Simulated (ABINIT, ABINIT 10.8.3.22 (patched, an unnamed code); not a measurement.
**Converging GW for LiF (P6_3mc) in ABINIT**

Wanted: a converged G0W0 gap of LiF (P6_3mc), or an estimate of the limit.

Calculated with ABINIT 10.8.3.22 (patched build); LDA and many-body steps on it, plane waves.

## 1. The structure

It takes space group P6_3mc (No. 186, hexagonal). Conventional cell: a = 3.061 Å, b = 3.061 Å, c = 4.807 Å, α = 90.00°, β = 90.00°, γ = 120.00°. Nearest to Li lie 4 F at 1.85 to 1.86 Å. Nearest to F lie 4 Li at 1.85 to 1.86 Å. Farther neighbours and most contacts between anions are not listed.

The cell and positions are those that the Materials Project relaxed with its own functionals (PBE, PBE+U or r2SCAN), kept fixed. This is not the form that LiF usually takes at ambient conditions.

## 2. Empty states on the mesh, 3×3×2 mesh, 79 bands

This step: ABINIT 10.8.3.22 (patched build); DFT, LDA, plane waves, norm-conserving pseudopotentials.

The sums over transitions need many empty states on a uniform mesh; this step solves for them.

File run.abi:

```
acell 3*1.0 Angstrom
rprim 
  3.060939817494 -0.000000000024 0.000000000000
  -1.530469908727 2.650851641417 0.000000000000
  0.000000000000 0.000000000000 4.807324570000
ntypat 2
znucl 3 9
natom 4
typat 1 1 2 2
xred 
  0.333333333333 0.666666666667 0.381154260000
  0.666666666667 0.333333333333 0.881154260000
  0.333333333333 0.666666666667 0.993843740000
  0.666666666667 0.333333333333 0.493843740000
pp_dirpath "pseudos"
pseudos "Li.upf, F.upf"
ecut 36
ngkpt 3 3 2
nshiftk 1
shiftk 0 0 0
kptopt 1
chksymbreak 0
iscf -2
irdden 1
istwfk *1
nband 79
nbdbuf 6
tolwfr 1e-09
nstep 60
prtvol 0
indata_prefix "in"
outdata_prefix "out"
tmpdata_prefix "tmp"
```

Started as:

```
abinit run.abi > log
```

Numbers of over 12 decimals in the logs are rounded to 6 here.

What it wrote:

```text
.Version 10.8.3.22 of ABINIT. v10.8.2 released Aug 2026.

 Symmetries : space group P6_3 m c (#186); Bravais hP (primitive hexag.)
[... echo of the input left out ...]
== DATASET  1 ==================================================================
-   mpi_nproc: 1, omp_nthreads: -1 (-1 if OMP is not activated)

--- !DatasetInfo
iteration_state: {dtset: 1, }
dimensions: {natom: 4, nkpt: 6, mband: 79, nsppol: 1, nspinor: 1, nspden: 1, mpw: 2730, }
cutoff_energies: {ecut:  36.0, pawecutdg:  -1.0, }
[...]
2.32264    2.41494    2.41925    2.41925    2.45998    2.53575    2.53575    2.58187
   2.58187    2.60987    2.62481    2.62481    2.72038    2.72332    2.73037    2.73037
   2.77628    2.77628    2.79832    2.79832    2.88181    2.88185    2.90037
 prteigrs : prtvol=0 or 1, do not print more k-points.

== END DATASET(S) ==============================================================
================================================================================

 -outvars: echo values of variables after computation  --------
            nband          79
             nkpt           6
          spgroup         186
 [... the other variables as echoed above ...]

 Calculation completed.
```

Elapsed: 34 s, on 1 MPI rank of Intel Xeon Platinum 8259CL at 2.50GHz (Skylake/Cascade Lake), shared host; peak memory 0.08 GiB.

Numbers from this step:

```yaml
gap: 7.629 eV
k_of_the_valence_top: 0, 0, 0
k_of_the_conduction_bottom: 0, 0, 0
least_direct_gap: 7.629 eV
k_points_computed: 6
lowest_point_of_the_top_converged_band_above_the_valence_top: 76.2283 eV
```

On this mesh the gap is 7.629 eV.

The density comes from a self-consistent run that is not shown.

## 3. Screening, 3×3×2 mesh, 18 bands, screening to 62.6 eV

The RPA dielectric matrix is built and inverted for each q.

This step: RPA screening on LDA, plane waves, norm-conserving pseudopotentials.

Edit run.abi of step 2 so:

```diff
@@ -22,10 +22,11 @@
 chksymbreak 0
-iscf -2
-irdden 1
 istwfk *1
-nband 79
-nbdbuf 6
-tolwfr 1e-09
-nstep 60
-prtvol 0
+occopt 1
+irdwfk 1
+optdriver 3
+nband 18
+ecuteps 2.3
+inclvkb 2
+awtr 1
+symchi 1
 indata_prefix "in"
```

Started as:

```
abinit run.abi > log
```

What it wrote:

```text
.Version 10.8.3.22 of ABINIT. v10.8.2 released Aug 2026.

 Symmetries : space group P6_3 m c (#186); Bravais hP (primitive hexag.)
[... echo of the input left out ...]
== DATASET  1 ==================================================================
-   mpi_nproc: 1, omp_nthreads: -1 (-1 if OMP is not activated)

--- !DatasetInfo
iteration_state: {dtset: 1, }
dimensions: {natom: 4, nkpt: 6, mband: 18, nsppol: 1, nspinor: 1, nspden: 1, mpw: 2730, }
cutoff_energies: {ecut:  36.0, pawecutdg:  -1.0, }
electrons: {nelect:   2.00000000E+01, charge:   0.00000000E+00, occopt:   1.00000000E+00, tsmear:   1.00000000E-02, }

 SCREENING: Calculation of the susceptibility and dielectric matrices

 Based on a program developped by R.W. Godby, V. Olevano, G. Onida, and L. Reining.
 Incorporated in ABINIT by V. Olevano, G.-M. Rignanese, and M. Torrent.
.Using double precision arithmetic ; gwpc =  8

[... cell and pseudopotentials left out ...]
--------------------------------------------------------------------------------

 ==== K-mesh for the wavefunctions ====
 Number of points in the irreducible wedge :     6
[... list of points left out ...]
 Together with 12 symmetry operations and time-reversal symmetry
 yields    18 points in the full Brillouin Zone.

 ==== Q-mesh for the screening function ====
 Number of points in the irreducible wedge :     6
[... list of points left out ...]
 Together with 12 symmetry operations and time-reversal symmetry
 yields    18 points in the full Brillouin Zone.

 setmesh: FFT mesh size selected  =    18x   18x   32
          total number of points  =        10368

 vcoul_init : cutoff-mode = AUXILIARY_FUNCTION
 q-points for optical limit:   1
     1)      0.000010    0.000020    0.000030

- screening: taking advantage of time-reversal symmetry
- Maximum band index for partially occupied states nbvw = 10
- Remaining bands to be divided among processors   nbcw = 8
- Number of bands treated by each node ~8

 Number of electrons calculated from density =   20.0000; Expected =   20.0000
 average of density, n =  0.075978
 r_s =    1.4647
 omega_plasma =   26.5889 [eV]

 calculating chi0 at frequencies [eV] :
  1    0.000000E+00    0.000000E+00
  2    0.000000E+00    2.658891E+01

--------------------------------------------------------------------------------
  q-point number  1        q = ( 0.000000, 0.000000, 0.000000) [r.l.u.]
--------------------------------------------------------------------------------
[... chi0 elements left out ...]
 For q-point:  0.000010 0.000020 0.000030
  dielectric constant =   1.7450
  dielectric constant without local fields =   1.7690

  Average fulfillment of the sum rule on Im[epsilon] for q-point    1 :     12.85  [%]
[... wings left out ...]
  q-point number  2        q = ( 0.333333, 0.000000, 0.000000) [r.l.u.]
--------------------------------------------------------------------------------
[... chi0 elements left out ...]
  Average fulfillment of the sum rule on Im[epsilon] for q-point    2 :     18.23  [%]

 [... 4 further q-points ...]
```

Wall time 3.3 s (1 MPI rank); peak memory 0.11 GiB.

Numbers from this step:

```
ε∞ with local fields, on this mesh, along the program's q direction : 1.745
the same without local fields                                       : 1.769
plasma frequency                                                    : 26.59 eV
plane waves in the screening matrix                                 : 37
```

Local fields lower ε∞ by 1 %. On a Γ-centred mesh this coarse the value itself is usually too large, while a short band sum pulls it down.

## 4. 18 bands, 62.6 eV

The self-energy is evaluated for the states that the input lists, and the levels follow from it, in one-shot runs by the linearised quasiparticle equation.

This step: G0W0 on LDA, plane waves, norm-conserving pseudopotentials.

Edit run.abi of step 3 so:

```diff
@@ -25,8 +25,15 @@
 irdwfk 1
-optdriver 3
+optdriver 4
 nband 18
+gwcalctyp 0
+ecutsigx 36
+symsigma 1
+nkptgw 1
+kptgw 
+  0.0000000000 0.0000000000 0.0000000000
+bdgw 
+  8 12
 ecuteps 2.3
-inclvkb 2
-awtr 1
-symchi 1
+irdscr 1
+ppmodel 1
 indata_prefix "in"
```

Started as:

```
abinit run.abi > log
```

What it wrote:

```text
.Version 10.8.3.22 of ABINIT. v10.8.2 released Aug 2026.

 Symmetries : space group P6_3 m c (#186); Bravais hP (primitive hexag.)
[... echo of the input left out ...]
== DATASET  1 ==================================================================
-   mpi_nproc: 1, omp_nthreads: -1 (-1 if OMP is not activated)

--- !DatasetInfo
iteration_state: {dtset: 1, }
dimensions: {natom: 4, nkpt: 6, mband: 18, nsppol: 1, nspinor: 1, nspden: 1, mpw: 2730, }
cutoff_energies: {ecut:  36.0, pawecutdg:  -1.0, }
electrons: {nelect:   2.00000000E+01, charge:   0.00000000E+00, occopt:   1.00000000E+00, tsmear:   1.00000000E-02, }

 SIGMA: Calculation of the GW corrections

 Based on a program developped by R.W. Godby, V. Olevano, G. Onida, and L. Reining.
 Incorporated in ABINIT by V. Olevano, G.-M. Rignanese, and M. Torrent.
.Using double precision arithmetic ; gwpc =  8

[... cell and pseudopotentials left out ...]
--------------------------------------------------------------------------------

 ==== K-mesh for the wavefunctions ====
 Number of points in the irreducible wedge :     6
[... list of points left out ...]
 Together with 12 symmetry operations and time-reversal symmetry
 yields    18 points in the full Brillouin Zone.

 ==== Q-mesh for screening function ====
 Number of points in the irreducible wedge :     6
[... list of points left out ...]
 Together with 12 symmetry operations and time-reversal symmetry
 yields    18 points in the full Brillouin Zone.

 vcoul_init : cutoff-mode = AUXILIARY_FUNCTION
 q-points for optical limit:   1
     1)      0.000010    0.000020    0.000030
 setmesh: FFT mesh size selected  =    27x   27x   50
          total number of points  =        36450

 Number of electrons calculated from density =   20.0000; Expected =   20.0000
 average of density, n =  0.075978
 r_s =    1.4647
 omega_plasma =   26.5889 [eV]

 === KS Band Gaps ===
  >>>> For spin  1
   Minimum direct gap =   7.6288 [eV], located at k-point      :   0.0000  0.0000  0.0000
   Fundamental gap    =   7.6288 [eV], Top of valence bands at :   0.0000  0.0000  0.0000
                                       Bottom of conduction at :   0.0000  0.0000  0.0000
 SIGMA fundamental parameters:
 PLASMON POLE MODEL  1
 number of plane-waves for SigmaX                 2719
 number of plane-waves for SigmaC and W             37
 number of plane-waves for wavefunctions          2719
 number of bands                                    18
 number of independent spin polarizations            1
 number of spinorial components                      1
 number of k-points in IBZ                           6
 number of q-points in IBZ                           6
 number of symmetry operations                      12
 number of k-points in BZ                           18
 number of q-points in BZ                           18
 number of frequencies for dSigma/dE                 9
 frequency step for dSigma/dE [eV]                0.25
 number of omega for Sigma on real axis              0
 max omega for Sigma on real axis  [eV]           0.00
 zcut for avoiding poles [eV]                     0.10

 EPSILON^-1 parameters (SCR file):
 dimension of the eps^-1 matrix on file             37
 dimension of the eps^-1 matrix used                37
 number of plane-waves for wavefunctions          2719
 number of bands                                    18
 number of q-points in IBZ                           6
 number of frequencies                               2
 number of real frequencies                          1
 number of imag frequencies                          1

 matrix elements of self-energy operator (all in [eV])

 Perturbative Calculation

--- !SelfEnergy_ee
iteration_state: {dtset: 1, }
kpoint     : [   0.000,    0.000,    0.000, ]
spin       : 1
KS_gap     :    7.629
QP_gap     :   13.435
Delta_QP_KS:    5.806
data: !SigmaeeData |
     Band     E0 <VxcDFT>   SigX SigC(E0)      Z dSigC/dE  Sig(E)    E-E0       E
        8  -2.904 -22.386 -30.091   4.175   0.827  -0.209 -25.307  -2.921  -5.824
        9  -2.904 -22.386 -30.091   4.175   0.827  -0.209 -25.307  -2.921  -5.824
       10  -2.751 -22.530 -30.170   3.956   0.834  -0.200 -25.600  -3.071  -5.822
       11   4.878  -9.847  -4.920  -1.902   0.904  -0.106  -7.112   2.735   7.613
       12   9.090 -12.247  -6.707  -1.768   0.891  -0.122  -8.884   3.362  12.452

== END DATASET(S) ==============================================================
================================================================================

 -outvars: echo values of variables after computation  --------
           etotal      0.0000000000E+00
            nband          18
             nkpt           6
          spgroup         186
 [... the other variables as echoed above ...]

 Calculation completed.
```

It took 2.5 s on 1 MPI rank; peak memory 0.11 GiB.

This step gave:

| Property | Result |
| --- | --- |
| G0W0 gap on the points computed | 13.44 eV |
| starting gap on the mesh | 7.629 eV |
| k of the valence top | 0, 0, 0 |
| k of the conduction bottom | 0, 0, 0 |
| Z at the valence top | 0.834 |
| Z at the conduction bottom | 0.904 |
| least direct G0W0 gap on the computed points | 13.44 eV |

The gap on the mesh goes from 7.63 eV to 13.44 eV, a correction of +5.81 eV.

## 5. Screening, 3×3×2 mesh, 35 bands, screening to 114.3 eV

This step: RPA screening on LDA, plane waves, norm-conserving pseudopotentials.

Edit run.abi of step 4 so:

```diff
@@ -25,15 +25,8 @@
 irdwfk 1
-optdriver 4
-nband 18
-gwcalctyp 0
-ecutsigx 36
-symsigma 1
-nkptgw 1
-kptgw 
-  0.0000000000 0.0000000000 0.0000000000
-bdgw 
-  8 12
-ecuteps 2.3
-irdscr 1
-ppmodel 1
+optdriver 3
+nband 35
+ecuteps 4.2
+inclvkb 2
+awtr 1
+symchi 1
 indata_prefix "in"
```

Started as:

```
abinit run.abi > log
```

What it wrote:

```text
.Version 10.8.3.22 of ABINIT. v10.8.2 released Aug 2026.

 Symmetries : space group P6_3 m c (#186); Bravais hP (primitive hexag.)
[... echo of the input left out ...]
== DATASET  1 ==================================================================
-   mpi_nproc: 1, omp_nthreads: -1 (-1 if OMP is not activated)

--- !DatasetInfo
iteration_state: {dtset: 1, }
dimensions: {natom: 4, nkpt: 6, mband: 35, nsppol: 1, nspinor: 1, nspden: 1, mpw: 2730, }
cutoff_energies: {ecut:  36.0, pawecutdg:  -1.0, }
electrons: {nelect:   2.00000000E+01, charge:   0.00000000E+00, occopt:   1.00000000E+00, tsmear:   1.00000000E-02, }

 SCREENING: Calculation of the susceptibility and dielectric matrices

 Based on a program developped by R.W. Godby, V. Olevano, G. Onida, and L. Reining.
 Incorporated in ABINIT by V. Olevano, G.-M. Rignanese, and M. Torrent.
.Using double precision arithmetic ; gwpc =  8

[... cell and pseudopotentials left out ...]
--------------------------------------------------------------------------------

 ==== K-mesh for the wavefunctions ====
 Number of points in the irreducible wedge :     6
[... list of points left out ...]
 Together with 12 symmetry operations and time-reversal symmetry
 yields    18 points in the full Brillouin Zone.

 ==== Q-mesh for the screening function ====
 Number of points in the irreducible wedge :     6
[... list of points left out ...]
 Together with 12 symmetry operations and time-reversal symmetry
 yields    18 points in the full Brillouin Zone.

 setmesh: FFT mesh size selected  =    20x   20x   36
          total number of points  =        14400

 vcoul_init : cutoff-mode = AUXILIARY_FUNCTION
 q-points for optical limit:   1
     1)      0.000010    0.000020    0.000030

- screening: taking advantage of time-reversal symmetry
- Maximum band index for partially occupied states nbvw = 10
- Remaining bands to be divided among processors   nbcw = 25
- Number of bands treated by each node ~25

 Number of electrons calculated from density =   20.0000; Expected =   20.0000
 average of density, n =  0.075978
 r_s =    1.4647
 omega_plasma =   26.5889 [eV]

 calculating chi0 at frequencies [eV] :
  1    0.000000E+00    0.000000E+00
  2    0.000000E+00    2.658891E+01

--------------------------------------------------------------------------------
  q-point number  1        q = ( 0.000000, 0.000000, 0.000000) [r.l.u.]
--------------------------------------------------------------------------------
[... chi0 elements left out ...]
 For q-point:  0.000010 0.000020 0.000030
  dielectric constant =   1.8577
  dielectric constant without local fields =   1.9371

  Average fulfillment of the sum rule on Im[epsilon] for q-point    1 :     32.74  [%]
[... wings left out ...]
  q-point number  2        q = ( 0.333333, 0.000000, 0.000000) [r.l.u.]
--------------------------------------------------------------------------------
[... chi0 elements left out ...]
  Average fulfillment of the sum rule on Im[epsilon] for q-point    2 :     40.65  [%]

 [... 4 further q-points ...]
```

The job ended after 7.1 s (1 MPI rank; peak memory 0.12 GiB).

This step gave:

```
ε∞ with local fields, on this mesh, along the program's q direction : 1.858
the same without local fields                                       : 1.937
plasma frequency                                                    : 26.59 eV
plane waves in the screening matrix                                 : 111
```

[end of part 1 of 2]

[Paths, hosts, dates, memory and timing lines, banners, echoed tables and standing remarks are left out of the program output.]

[Logs are printed without paths, hosts, clocks, repeated set-up lines and the standing remarks that a program may print on its own settings, such as how far it seeks lower states.]

[Runs of the session that timed out or met a known fault of the program may be left out.]

[Hosts, paths, dates, database ids (printed as entryN), source tags and the programs' standing remarks are cut or masked in the printed files.]

[G0W0 gaps are taken among the corrected bands and points alone; a level outside them can change the order at an edge.]

[Where the unnamed code stands beside ABINIT at settings called matched, ABINIT's density can come from a denser mesh and the files from another edition; pairs whose starting gaps differed by over 0.03 eV were left out, so agreement reads better than it is.]
